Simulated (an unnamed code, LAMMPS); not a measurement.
# Charge trapping in glassy CaAl2Si2O8 (91 atoms)

Aim: add and remove one electron in glassy CaAl2Si2O8 (91 atoms), with atoms held and relaxed, and read trapping energy and localisation.

Main program and level: unnamed code; Kohn-Sham DFT, PBE, PAW (set soft_2), plane waves.

## 1. Starting point

The cell holds 91 atoms: 14 Al, 7 Ca, 56 O and 14 Si. Its edges and angles: a = 10.609 Å, b = 10.609 Å, c = 10.609 Å, α = 90.0°, β = 90.0°, γ = 90.0°. 91 atoms (14 Al, 7 Ca, 56 O, 14 Si) placed at random at 2.71 g/cm³, melted at 4500 K for 20 ps at fixed volume with the Morse and Coulomb pair potential with partial charges (Pedone, Malavasi, Menziani, Cormack and Segre, J. Phys. Chem. B 110, 11780 (2006)). Quenched from 4500 K to 300 K at 10 K/ps and fixed volume, held 5 ps.

What the set-up can't give: The quench rate of 10 K/ps far exceeds what a furnace or splat quench reaches, so expect more defects and frozen-in strain than in a real sample. The network of bonds at the start is that of the classical potential that made the cell, and needn't be the one that DFT or experiment would give. Only the Γ point is sampled, in a cell whose shortest periodic width is 11 Å.

## 2. Single point at the start

A single point comes first, to see the forces before anything moves.

input.yaml

```yaml
crystal:
  lattice:
    - [10.6093, 0.0, 0.0]
    - [0.0, 10.6093, 0.0]
    - [0.0, 0.0, 10.6093]
  atoms:
    - { symbol: Al, position: [0.8551, 0.97511, 0.86452] }
    - { symbol: Al, position: [0.92946, 0.76534, 0.35913] }
    - { symbol: Al, position: [0.06229, 0.21441, 0.78602] }
    - { symbol: Al, position: [0.86052, 0.28995, 0.1355] }
    - { symbol: Al, position: [0.12728, 0.32407, 0.06604] }
    - { symbol: Al, position: [0.29843, 0.02504, 0.85049] }
    - { symbol: Al, position: [0.81215, 0.48107, 0.38252] }
    - { symbol: Al, position: [0.49354, 0.72802, 0.19837] }
    - { symbol: Al, position: [0.84468, 0.27991, 0.85457] }
    - { symbol: Al, position: [0.20973, 0.57549, 0.655] }
    - { symbol: Al, position: [0.89423, 0.71102, 0.83523] }
    - { symbol: Al, position: [0.92739, 0.46964, 0.64989] }
    - { symbol: Al, position: [0.56442, 0.92302, 0.88849] }
    - { symbol: Al, position: [0.19971, 0.15588, 0.49315] }
    - { symbol: Ca, position: [0.62465, 0.10257, 0.65682] }
    - { symbol: Ca, position: [0.86973, 0.57042, 0.08413] }
    - { symbol: Ca, position: [0.40579, 0.85879, 0.60575] }
    - { symbol: Ca, position: [0.70614, 0.78749, 0.64253] }
    - { symbol: Ca, position: [0.30018, 0.49412, 0.22372] }
    - { symbol: Ca, position: [0.08258, 0.92635, 0.64838] }
    - { symbol: Ca, position: [0.35246, 0.9963, 0.25555] }
    - { symbol: O, position: [0.29763, 0.31246, 0.11072] }
    - { symbol: O, position: [0.16829, 0.08581, 0.77124] }
    - { symbol: O, position: [0.07326, 0.51827, 0.56548] }
    - { symbol: O, position: [0.59436, 0.82046, 0.28399] }
    - { symbol: O, position: [0.2596, 0.01134, 0.5401] }
    - { symbol: O, position: [0.85978, 0.60758, 0.68851] }
    - { symbol: O, position: [0.18162, 0.62995, 0.38434] }
    - { symbol: O, position: [0.8243, 0.14362, 0.59324] }
    - { symbol: O, position: [0.93108, 0.75536, 0.1975] }
    - { symbol: O, position: [0.93639, 0.59318, 0.38345] }
    - { symbol: O, position: [0.54731, 0.76165, 0.85351] }
    - { symbol: O, position: [0.56311, 0.64608, 0.06151] }
    - { symbol: O, position: [0.26357, 0.86559, 0.89221] }
    - { symbol: O, position: [0.31677, 0.26651, 0.51825] }
    - { symbol: O, position: [0.132, 0.85867, 0.09359] }
    - { symbol: O, position: [0.97694, 0.99394, 0.21076] }
    - { symbol: O, position: [0.12803, 0.29674, 0.91067] }
    - { symbol: O, position: [0.94372, 0.34015, 0.73951] }
    - { symbol: O, position: [0.25646, 0.64562, 0.01867] }
    - { symbol: O, position: [0.79614, 0.8408, 0.41371] }
    - { symbol: O, position: [0.10742, 0.40003, 0.34425] }
    - { symbol: O, position: [0.10181, 0.48424, 0.06748] }
    - { symbol: O, position: [0.70415, 0.9609, 0.80023] }
    - { symbol: O, position: [0.52973, 0.68079, 0.55092] }
    - { symbol: O, position: [0.45704, 0.00632, 0.79061] }
    - { symbol: O, position: [0.38486, 0.82647, 0.10995] }
    - { symbol: O, position: [0.47184, 0.28179, 0.94855] }
    - { symbol: O, position: [0.6101, 0.97901, 0.03579] }
    - { symbol: O, position: [0.91552, 0.85062, 0.76469] }
    - { symbol: O, position: [0.926, 0.17891, 0.37291] }
    - { symbol: O, position: [0.32488, 0.48422, 0.6243] }
    - { symbol: O, position: [0.6686, 0.03162, 0.28374] }
    - { symbol: O, position: [0.59707, 0.94269, 0.50811] }
    - { symbol: O, position: [0.57142, 0.49646, 0.86236] }
    - { symbol: O, position: [0.86135, 0.37428, 0.50588] }
    - { symbol: O, position: [0.48303, 0.31226, 0.70569] }
    - { symbol: O, position: [0.21202, 0.73044, 0.59377] }
    - { symbol: O, position: [0.75274, 0.17075, 0.10772] }
    - { symbol: O, position: [0.31777, 0.09266, 0.99651] }
    - { symbol: O, position: [0.89728, 0.90475, 0.00203] }
    - { symbol: O, position: [0.68813, 0.2744, 0.81654] }
    - { symbol: O, position: [0.06133, 0.83709, 0.42591] }
    - { symbol: O, position: [0.14909, 0.56381, 0.80424] }
    - { symbol: O, position: [0.31625, 0.82627, 0.37957] }
    - { symbol: O, position: [0.50408, 0.43211, 0.48297] }
    - { symbol: O, position: [0.49554, 0.14923, 0.15178] }
    - { symbol: O, position: [0.4619, 0.60624, 0.31964] }
    - { symbol: O, position: [0.82938, 0.40986, 0.24038] }
    - { symbol: O, position: [0.75872, 0.65475, 0.90738] }
    - { symbol: O, position: [0.05576, 0.19627, 0.56386] }
    - { symbol: O, position: [0.01105, 0.66853, 0.94747] }
    - { symbol: O, position: [0.91407, 0.13137, 0.8583] }
    - { symbol: O, position: [0.15415, 0.12265, 0.33103] }
    - { symbol: O, position: [0.68849, 0.56641, 0.40766] }
    - { symbol: O, position: [0.8685, 0.37087, 0.98871] }
    - { symbol: O, position: [0.0246, 0.22501, 0.1427] }
    - { symbol: Si, position: [0.02234, 0.13034, 0.26642] }
    [... 7 atom lines left out ...]
    - { symbol: Si, position: [0.26272, 0.80156, 0.0254] }
    - { symbol: Si, position: [0.91492, 0.21659, 0.51854] }
    - { symbol: Si, position: [0.20261, 0.772, 0.44604] }
    - { symbol: Si, position: [0.40918, 0.36403, 0.57853] }
    - { symbol: Si, position: [0.55419, 0.34606, 0.83907] }
    - { symbol: Si, position: [0.54539, 0.5776, 0.44217] }
kpoints:
  mp_grid: { grid: [1, 1, 1] }
hamiltonian:
  xc: pbe
scf:
  occupations: { method: fixed }
output:
  forces: true
```

Started as:

```
> dft run input.yaml --threads 4 --pin off --max-ram 8192MiB --backend cpu --events-out ev --progress --plain --runs-dir out
```

Numbers of over 12 decimals in the logs are rounded to 6 here.

The program printed:

```text
[...]
Pseudopotentials: kind: paw
Pseudopotential: Al, paw, valence charge 3, recommended cutoff 420 eV (normal), Al.paw
Pseudopotential: Ca, paw, valence charge 10, recommended cutoff 420 eV (normal), Ca.paw
Pseudopotential: O, paw, valence charge 6, recommended cutoff 420 eV (normal), O.paw
Pseudopotential: Si, paw, valence charge 4, recommended cutoff 420 eV (normal), Si.paw
[...]
Crystal: 91 atoms, lattice volume = 1194.154 Å³
Basis set: ecut = 420 eV, 23439 PW (Γ), exchange–correlation on 144×144×144 points (8 copies of the dense FFT grid, shifted against one another)
Bands: 343, of which v1, the nominal top of the filled ones, is band 252 counted from 1 (251 counted from 0)
Symmetry: 1 space group operations
Space group: P1 (ITA 1), of the structure as read, at distance tolerance 1.1e-4 Å
k-points: 1
[...]
Initial density: superposition of atomic densities (neutral atoms: chi_scale 0, normalization atom), corrected by the library's trained network
Initial wavefunctions: pseudopotential atomic-orbital guess
[...]
SCF iter   1: F=—  HF=-61034.871514 eV  |F-HF|=—  |Δ(HF+E_count)|=         —  Δρ=2.08e-3  dr2=6.64e-2  ethr=1.77e-3  ⟨swp⟩=9.0  Hψ=1354  notcnv=0  defer=87
preconditioner: auto → Resta (q_TF=auto, 2.363 Å⁻¹)  ε∞=3.1  [insulator: Δε(μ)=3.331 eV  Ē_g=16.300 eV  n_scr=250 (ndim 8)  ℏωp=23.8 eV  f_vac=0.114  ε∞_Penn≈3.1]
SCF iter   2: F=—  HF=-61034.873572 eV  |F-HF|=—  |Δ(HF+E_count)|=   2.06e-3  Δρ=1.09e-3  dr2=1.49e-2  ethr=1.32e-5  ⟨swp⟩=4.0  Hψ=526  notcnv=0  defer=89
SCF iter   3: F=—  HF=-61034.876793 eV  |F-HF|=—  |Δ(HF+E_count)|=   3.22e-3  Δρ=4.86e-4  dr2=4.20e-3  ethr=2.96e-6  ⟨swp⟩=4.0  Hψ=437  notcnv=0  defer=74
automatic band count: iteration 3 solves 328 bands in place of 343: the levels show a gap, and the empty bands left out lie too high to hold charge; the band table lists the bands solved (type scf.n_extra_bands for more)
SCF iter   4: F=—  HF=-61034.877056 eV  |F-HF|=—  |Δ(HF+E_count)|=   2.64e-4  Δρ=1.66e-4  dr2=3.67e-4  ethr=8.34e-7  ⟨swp⟩=3.0  Hψ=434  notcnv=0  defer=74
SCF iter   5: F=—  HF=-61034.877097 eV  |F-HF|=—  |Δ(HF+E_count)|=   4.09e-5  Δρ=1.05e-4  dr2=1.18e-4  ethr=7.28e-8  ⟨swp⟩=3.0  Hψ=432  notcnv=0  defer=74
SCF iter   6: F=—  HF=-61034.877092 eV  |F-HF|=—  |Δ(HF+E_count)|=   5.58e-6  Δρ=2.49e-5  dr2=7.16e-6  ethr=2.35e-8  ⟨swp⟩=3.0  Hψ=441  notcnv=0  defer=74
SCF iter   7: F=—  HF=-61034.878787 eV  |F-HF|=—  |Δ(HF+E_count)|=   1.70e-3  Δρ=1.63e-5  dr2=2.50e-6  ethr=1.42e-9  ⟨swp⟩=3.0  Hψ=573  notcnv=0  defer=74
SCF iter   8: F=—  HF=-61034.878788 eV  |F-HF|=—  |Δ(HF+E_count)|=   4.88e-7  Δρ=4.80e-6  dr2=2.35e-7  ethr=4.96e-10  ⟨swp⟩=2.0  Hψ=431  notcnv=0  defer=74
SCF iter   9: F=-61034.878788 eV  HF=-61034.878788 eV  |F-HF|=2.43e-8  |Δ(HF+E_count)|=   2.11e-7  Δρ=2.37e-6  dr2=5.60e-8  ethr=1.98e-11  ⟨swp⟩=4.0  Hψ=1009  notcnv=0
SCF 1 converged in 9 iterations: F = -61034.878788 eV  dr2 = 5.60e-8
[...]
SCF converged after 9 iterations
Free energy (F): -61034.878788 eV
Harris-Foulkes:  -61034.878788 eV  (|F-HF|=2.43e-8)
Internal energy: -61034.878788 eV  (E = F + TS)
E sigma→0 (E₀):  -61034.878788 eV
Fermi energy:    4.848365 eV
--- Per-component energies (eV) ---
[...]
Σ components = -61034.878788   (vs F -61034.878788, Δ=0.00e0)
--- Forces (eV/Å), atoms counted from 1 ---
  atom   1  Al     0.17194121     0.53120535    -0.20930526
  atom   2  Al    -0.30714784    -0.15628247     0.56288175
  atom   3  Al     0.77560609    -0.66893095     0.65980471
  atom   4  Al    -1.04552043     0.36870389    -0.93456136
[...]
atom  91  Si    -0.98521265    -0.05839781     1.81201434
  max |Σ_I F_I| component: 1.33e-4 eV/Å
```

Run time: 11 s. Hardware: 4 threads of Arm Neoverse V1, shared host; peak memory 1.3 GiB; 39 s of CPU time.

The column dr2 measures how far the density is from self-consistency, as an energy; F and HF (Harris–Foulkes) agree once it is small.

The r.m.s. force at the start is 1.2 eV/Å.

## 3. Relaxation

The atoms are relaxed in the fixed cell, aiming at the force tolerance of the input.

input.yaml

```yaml
crystal:
  lattice:
    - [10.6093, 0.0, 0.0]
    - [0.0, 10.6093, 0.0]
    - [0.0, 0.0, 10.6093]
  atoms:
    [... the 91 atom lines of step 2 ...]
kpoints:
  mp_grid: { grid: [1, 1, 1] }
hamiltonian:
  xc: pbe
scf:
  occupations: { method: fixed }
output:
  forces: true
relax:
  f_tol: 0.05
  max_steps: 120
```

The program printed:

```text
[...]
Crystal: 91 atoms, lattice volume = 1194.154 Å³
Basis set: ecut = 420 eV, 23439 PW (Γ), exchange–correlation on 144×144×144 points (8 copies of the dense FFT grid, shifted against one another)
Bands: 343, of which v1, the nominal top of the filled ones, is band 252 counted from 1 (251 counted from 0)
Symmetry: 1 space group operations
[...]
k-points: 1
[...]
SCF iter   1: F=—  HF=-61034.871529 eV  |F-HF|=—  |Δ(HF+E_count)|=         —  Δρ=2.08e-3  dr2=6.64e-2  ethr=1.77e-3  ⟨swp⟩=9.0  Hψ=1354  notcnv=0  defer=87
[...]
SCF iter   6: F=-61034.878786 eV  HF=-61034.878783 eV  |F-HF|=2.70e-6  |Δ(HF+E_count)|=   6.83e-6  Δρ=2.49e-5  dr2=7.15e-6  ethr=1.24e-8  ⟨swp⟩=2.0  Hψ=1024  notcnv=0
SCF 1 converged in 6 iterations: F = -61034.878786 eV  dr2 = 7.15e-6
[...]
relax step   1: F+E_penalty+E_count = -61034.87878563 eV  Δ(F+E_penalty+E_count) = +0.000e0 eV  max|allowed force component| = 4.699e0 eV/Å  Δτ_max = 0.0000 Å  (6 SCF iters, dr2 threshold 6.25e-5 eV, accepted)
[... from here on, the SCF cycles and remarks between the steps are left out ...]
relax step   2: F+E_penalty+E_count = -61038.55705293 eV  Δ(F+E_penalty+E_count) = -3.678e0 eV  max|allowed force component| = 2.210e0 eV/Å  Δτ_max = 0.1950 Å  (7 SCF iters, dr2 threshold 1.00e-4 eV, accepted)
relax step   3: F+E_penalty+E_count = -61040.59700630 eV  Δ(F+E_penalty+E_count) = -2.040e0 eV  max|allowed force component| = 8.899e-1 eV/Å  Δτ_max = 0.2000 Å  (7 SCF iters, dr2 threshold 1.00e-4 eV, accepted)
relax step   4: F+E_penalty+E_count = -61041.00992040 eV  Δ(F+E_penalty+E_count) = -4.129e-1 eV  max|allowed force component| = 4.130e-1 eV/Å  Δτ_max = 0.2000 Å  (7 SCF iters, dr2 threshold 1.00e-4 eV, accepted)
relax step   5: F+E_penalty+E_count = -61041.09750017 eV  Δ(F+E_penalty+E_count) = -8.758e-2 eV  max|allowed force component| = 2.345e-1 eV/Å  Δτ_max = 0.2000 Å  (7 SCF iters, dr2 threshold 2.77e-5 eV, accepted)
relax step   6: F+E_penalty+E_count = -61041.12443354 eV  Δ(F+E_penalty+E_count) = -2.693e-2 eV  max|allowed force component| = 1.042e-1 eV/Å  Δτ_max = 0.0764 Å  (6 SCF iters, dr2 threshold 1.18e-5 eV, accepted)
relax step   7: F+E_penalty+E_count = -61041.10910421 eV  Δ(F+E_penalty+E_count) = +1.533e-2 eV  max|allowed force component| = 1.440e-1 eV/Å  Δτ_max = 0.2000 Å  (10 SCF iters, rejected (line search))
relax step   8: F+E_penalty+E_count = -61041.14568583 eV  Δ(F+E_penalty+E_count) = -2.125e-2 eV  max|allowed force component| = 7.771e-2 eV/Å  Δτ_max = 0.0976 Å  (9 SCF iters, accepted)
relax step   9: F+E_penalty+E_count = -61041.14717471 eV  Δ(F+E_penalty+E_count) = -1.489e-3 eV  max|allowed force component| = 1.070e-1 eV/Å  Δτ_max = 0.0489 Å  (9 SCF iters, accepted)
relax step  10: F+E_penalty+E_count = -61041.15387298 eV  Δ(F+E_penalty+E_count) = -6.698e-3 eV  max|allowed force component| = 6.919e-2 eV/Å  Δτ_max = 0.0677 Å  (6 SCF iters, dr2 threshold 6.37e-6 eV, accepted)
relax step  11: F+E_penalty+E_count = -61041.15392639 eV  Δ(F+E_penalty+E_count) = -5.341e-5 eV  max|allowed force component| = 6.124e-2 eV/Å  Δτ_max = 0.0565 Å  (8 SCF iters, accepted)
relax step  12: F+E_penalty+E_count = -61041.15624697 eV  Δ(F+E_penalty+E_count) = -2.321e-3 eV  max|allowed force component| = 2.408e-2 eV/Å  Δτ_max = 0.0325 Å  (7 SCF iters, accepted)
SCF converged after 7 iterations
Free energy (F): -61041.156247 eV
[...]
Internal energy: -61041.156247 eV  (E = F + TS)
E sigma→0 (E₀):  -61041.156247 eV
Fermi energy:    4.866839 eV
[...]
--- Forces (eV/Å), atoms counted from 1 ---
  atom   1  Al     0.01604889     0.00241639    -0.01108764
  atom   2  Al    -0.00656175    -0.00314557    -0.00865902
  atom   3  Al    -0.00079133    -0.00977835    -0.00933848
  atom   4  Al     0.00416009     0.00120880     0.00736518
  atom   5  Al     0.00002188     0.00791528     0.00073266
  atom   6  Al    -0.00964464     0.00245587    -0.00201023
  atom   7  Al     0.00459887    -0.00345942    -0.00822849
  atom   8  Al    -0.00594907     0.00588929    -0.00265866
  atom   9  Al     0.01043447    -0.00461381    -0.00375764
  atom  10  Al    -0.00728830    -0.00501518     0.00804829
  atom  11  Al     0.01671407     0.01921077     0.00752123
  atom  12  Al     0.00594615    -0.00099039     0.00480520
  atom  13  Al    -0.00559890     0.00712789     0.00048186
  atom  14  Al    -0.00680866    -0.00936387    -0.00127754
[...]
atom  90  Si    -0.00415679     0.00046913     0.00635592
  atom  91  Si     0.00473968    -0.00610107    -0.01031865
  max |Σ_I F_I| component: 1.39e-4 eV/Å
--- Relaxed structure (12 steps of the walk, 11 accepted, 0 SCFs on fresh bases) ---
  F+E_penalty+E_count = -61041.15624697 eV   max|allowed force component| = 2.408e-2 eV/Å
  atoms:
    - { symbol: Al, position: [0.859299, 0.976384, 0.855639] }
    - { symbol: Al, position: [0.928508, 0.767310, 0.359166] }
    - { symbol: Al, position: [0.064502, 0.198495, 0.779451] }
    - { symbol: Al, position: [0.846880, 0.293904, 0.132320] }
[...]
- { symbol: Si, position: [0.539380, 0.575428, 0.437661] }
```

Wall time 1.8 min (4 threads); peak memory 1.3 GiB.

The relaxation converged after 12 steps, 6.28 eV below its start, with a largest force component of 0.024 eV/Å.

[end of part 1 of 4]

[Logs are printed without paths, hosts, clocks, repeated set-up lines and the standing remarks that a program may print on its own settings, such as how far it seeks lower states.]

[Hosts, paths, dates, database ids (printed as entryN), source tags and the programs' standing remarks are cut or masked in the printed files.]
